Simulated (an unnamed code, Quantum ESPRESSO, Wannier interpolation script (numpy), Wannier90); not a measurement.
# Do two codes agree on the Hall response of SrCd?, part 2 of 2

The same cell of SrCd goes through two programs. Which numbers are robust?

unnamed code, and Quantum ESPRESSO with Wannier90; PBE, plane waves, spinors with spin–orbit coupling; Wannier interpolation.

So far. Step 4 (Berry-phase sums): On the meshes from coarse to fine the spin Hall component z:xy at 100 K reads 78, 74 and 72 (hbar/e) S/cm. The last step changes it by about 2 %, so at the Fermi energy the sum has settled for this model. Step 5 (SCF on spinors, Quantum ESPRESSO): The run, held to time reversal, converged; its Fermi energy lies at 9.26 eV on this program's zero.

## (9) Berry-phase sums

Level of this step: Wannier interpolation of PBE plane-wave DFT on spinors with spin-orbit coupling, PseudoDojo norm-conserving fully relativistic potentials; rigid bands, intrinsic parts (Wannier interpolation script (numpy)).

The same sums are made on Wannier90's model.

A script takes Wannier90's subspace and gauge as they are, with no iterations of its own, and reads the exact spin matrices. Pairs of states closer than 0.02 eV are damped in the spin and orbital sums (the key broadening serves the optics alone). Meshes are rounded to multiples of the Wannier mesh, and the results are averaged over the point group, which imposes its zeros and equalities. 

berry.in

```
seed = w
model = wannier90
reduce_mesh = true
fermi_energy = 9.25636
temperature = 100
threads = 2
electrons = 14
meshes = 24 24 24  52 52 52  80 80 80
outer_window = 0.17 35.85
frozen_window = 0.17 12.26
broadening = 0.2
```

Run with:

```console
> python berry.py berry.in
```

What it wrote:

```text
Wannier interpolation of Berry-phase quantities

 bands 74, functions 36, k-points 64 (4 4 4), neighbours 6
 states in the outer window: 66 to 72; frozen: 16 to 20
 subspace: Omega_I = 41.6118 A^2 [...]; least singular value of the projections 2.04e-02; [...]; share on the trial orbitals 0.9248
 total spread 51.8687 A^2
   n      centre (A)                     spread (A^2)
   1    0.9213    2.0015    2.0020     1.8376
   2    3.0812    2.0010    2.0018     1.8429
   3    2.0017    2.0012    3.0794     1.8542
   4    2.0016    2.0015    3.0801     1.8488
   5    3.0796    2.0016    2.0021     1.8517
   6    0.9221    2.0019    2.0019     1.8469
[...]
sums are averaged over 96 operations of the point group (48 with time reversal)
 Fermi level of the model for 14 electrons at 100 K: 9.3239 eV (+68 meV from the typed one)
 model ready after 5 s

 anomalous Hall conductivity at the Fermi level (S/cm)
   mesh            T = 0: yz          zx          xy    |  T: yz          zx          xy       seconds   points summed
   24   24   24          0.0         0.0         0.0  |         0.0         0.0         0.0      16.1     13824
   52   52   52          0.0         0.0         0.0  |         0.0         0.0         0.0       6.4      5376
   80   80   80          0.0         0.0         0.0  |         0.0         0.0         0.0      21.3     18304
 mesh 24 24 24: spin Hall z:xy x:yz y:zx      76.5      76.5      76.5; orbital    1442.2    1442.2    1442.2; Nernst   0.000   0.000   0.000
 mesh 52 52 52: spin Hall z:xy x:yz y:zx      69.5      69.5      69.5; orbital    1451.8    1451.8    1451.8; Nernst   0.000   0.000   0.000
 mesh 80 80 80: spin Hall z:xy x:yz y:zx      69.2      69.2      69.2; orbital    1446.8    1446.8    1446.8; Nernst   0.000   0.000   0.000
 largest part removed by the averaging on the shifted mesh 24 24 24 (noise of model and mesh): ahc 1, shc 17, ohc 17

 at the Fermi level, T = 100 K: states below 13.998, density of states 1.402 /eV a cell
[...]
plasma energies xx yy zz (eV):    4.683    4.683    4.683
[...]
spin Hall conductivity ((hbar/e) S/cm); rows current, columns field
   x         0.0        0.0        0.0
             0.0        0.0       69.2
             0.0      -69.2        0.0
   y         0.0        0.0      -69.2
             0.0        0.0        0.0
            69.2        0.0        0.0
   z         0.0       69.2        0.0
           -69.2        0.0        0.0
             0.0        0.0        0.0
 orbital (atom-centred) Hall conductivity ((hbar/e) S/cm); rows current, columns field
   x         0.0        0.0        0.0
             0.0        0.0     1446.8
             0.0    -1446.8        0.0
   y         0.0        0.0    -1446.8
             0.0        0.0        0.0
          1446.8        0.0        0.0
   z         0.0     1446.8        0.0
         -1446.8        0.0        0.0
             0.0        0.0        0.0
[...]
done after 49 s
```

Run time: 49 s. Hardware: 2 threads of Arm Neoverse V2, shared host; peak memory 0.36 GiB.

Counting electrons on the dense mesh moves the Fermi energy by +68 meV from the typed one; the mesh and smearing of the self-consistent run and the miss of the model all enter. All sums of the script use the moved value.

The model follows the run's bands within 1.5 eV of the Fermi energy to 24 meV r.m.s. and 69 meV at worst, inside the 50 and 400 meV that were set as limits.

On the meshes from coarse to fine the spin Hall component z:xy at 100 K reads 76, 70 and 69 (hbar/e) S/cm. The last step changes it by under 1 %.

## (10) The two chains compared

Potentials: PAW in the unnamed code, norm-conserving in Quantum ESPRESSO. Cutoffs 549.67 and 1415 eV, self-consistent meshes 5×5×5 and 5×5×5, smearing 0.05 and 0.05 eV.

```csv
quantity,unnamed code,Quantum ESPRESSO
spin Hall conductivity ((hbar/e) S/cm),72,69
"miss along the path near the Fermi energy, r.m.s. (eV)",0.02384,0.024
```

The runs together, line z:xy. Spin Hall conductivity, z:xy against shift of the Fermi energy, zero at the neutral filling; values in (hbar/e) S/cm:

```csv
shift of the Fermi energy (eV),unnamed code,Quantum ESPRESSO
-1.50,10.3,10.8
-1.40,11.3,11.8
-1.30,12.5,13
-1.20,14.1,14.3
-1.10,16.8,16.9
-1.00,21.4,22.1
-0.90,31.9,33.1
-0.80,55,53.1
-0.65,-0.5,0.3
-0.55,-15.4,-17.3
-0.45,-9.6,-10
-0.35,-0.8,0.7
-0.25,3.1,4.1
-0.15,2,4
-0.05,0,1
0.00,72.5,69.2
0.05,140,143
0.15,154,162
0.25,155,166
0.35,155,169
0.45,157,173
0.55,168,187
0.65,175,210
0.80,171,212
0.90,141,137
1.00,63.1,17.1
1.10,-19.9,-61.5
1.20,-73.1,-96.7
1.30,-88.4,-85.4
1.40,-28.1,-26
1.50,-16,-12.9
```

## (11) A check by hand

The volume an atom is 32.07 Å³, and its cube root, d = 3.18 Å, serves as a length scale. One conductance quantum over that length gives (e²/h)/d = 3.874×10⁻⁵ S / 3.18×10⁻⁸ cm = 1218 S/cm. The computed 69 (ħ/e) × S/cm is 0.06 of that. For a sample with a resistivity of 50 μΩ cm (σ = 2×10⁴ S/cm, a value assumed for the example) the spin Hall angle, θ = (2e/ħ) σ_s/σ, would be 2 × 69/20000 = 0.69 %; authors who leave out the factor 2 quote half of that.

## (12) Outcome

```
spin Hall conductivity, unnamed          : 72 (hbar/e) S/cm
spin Hall conductivity, Quantum ESPRESSO : 69 (hbar/e) S/cm
```

What this shows: The spin Hall conductivities, 72 and 69, differ by 4.2 % of the larger. Over the scan the two curves (z:xy) lie furthest apart at a shift of 0.75 eV (177 against 228), which is 22 % of the larger curve's peak. Both models are summed by one script on like meshes, so this tests the states and the Wannier functions, not the sum. The spin operators differ too: projected for the unnamed code, exact for Quantum ESPRESSO. postw90, at 0 K, on coarse meshes and at the typed Fermi energy (-68 meV from the one used above), gives a spin Hall component z:xy of 501 on 12×12×12; sums at 0 K on such meshes scatter, so these are rough checks. The orbital Hall values in the logs, 1649 and 1447, use the same shells but different trial orbitals. Only the intrinsic part is computed; wherever there are carriers, scattering adds side-jump and skew parts of either sign.

[Logs and program files are shortened in this print: banners, set-up blocks, solver, clock and traceback lines can be left out without a mark of their own.]

[Logs are printed without paths, hosts, clocks, repeated set-up lines and the standing remarks that a program may print on its own settings, such as how far it seeks lower states.]

[Hosts, paths, dates, database ids (printed as entryN), source tags and the programs' standing remarks are cut or masked in the printed files.]

[Where a cell is said to come from a database of computed structures, the database is the Materials Project.]

[Lattice constants of own cells that a recipe calls measured were typed without a cited source.]

[This study's Quantum ESPRESSO runs used version 7.5.]
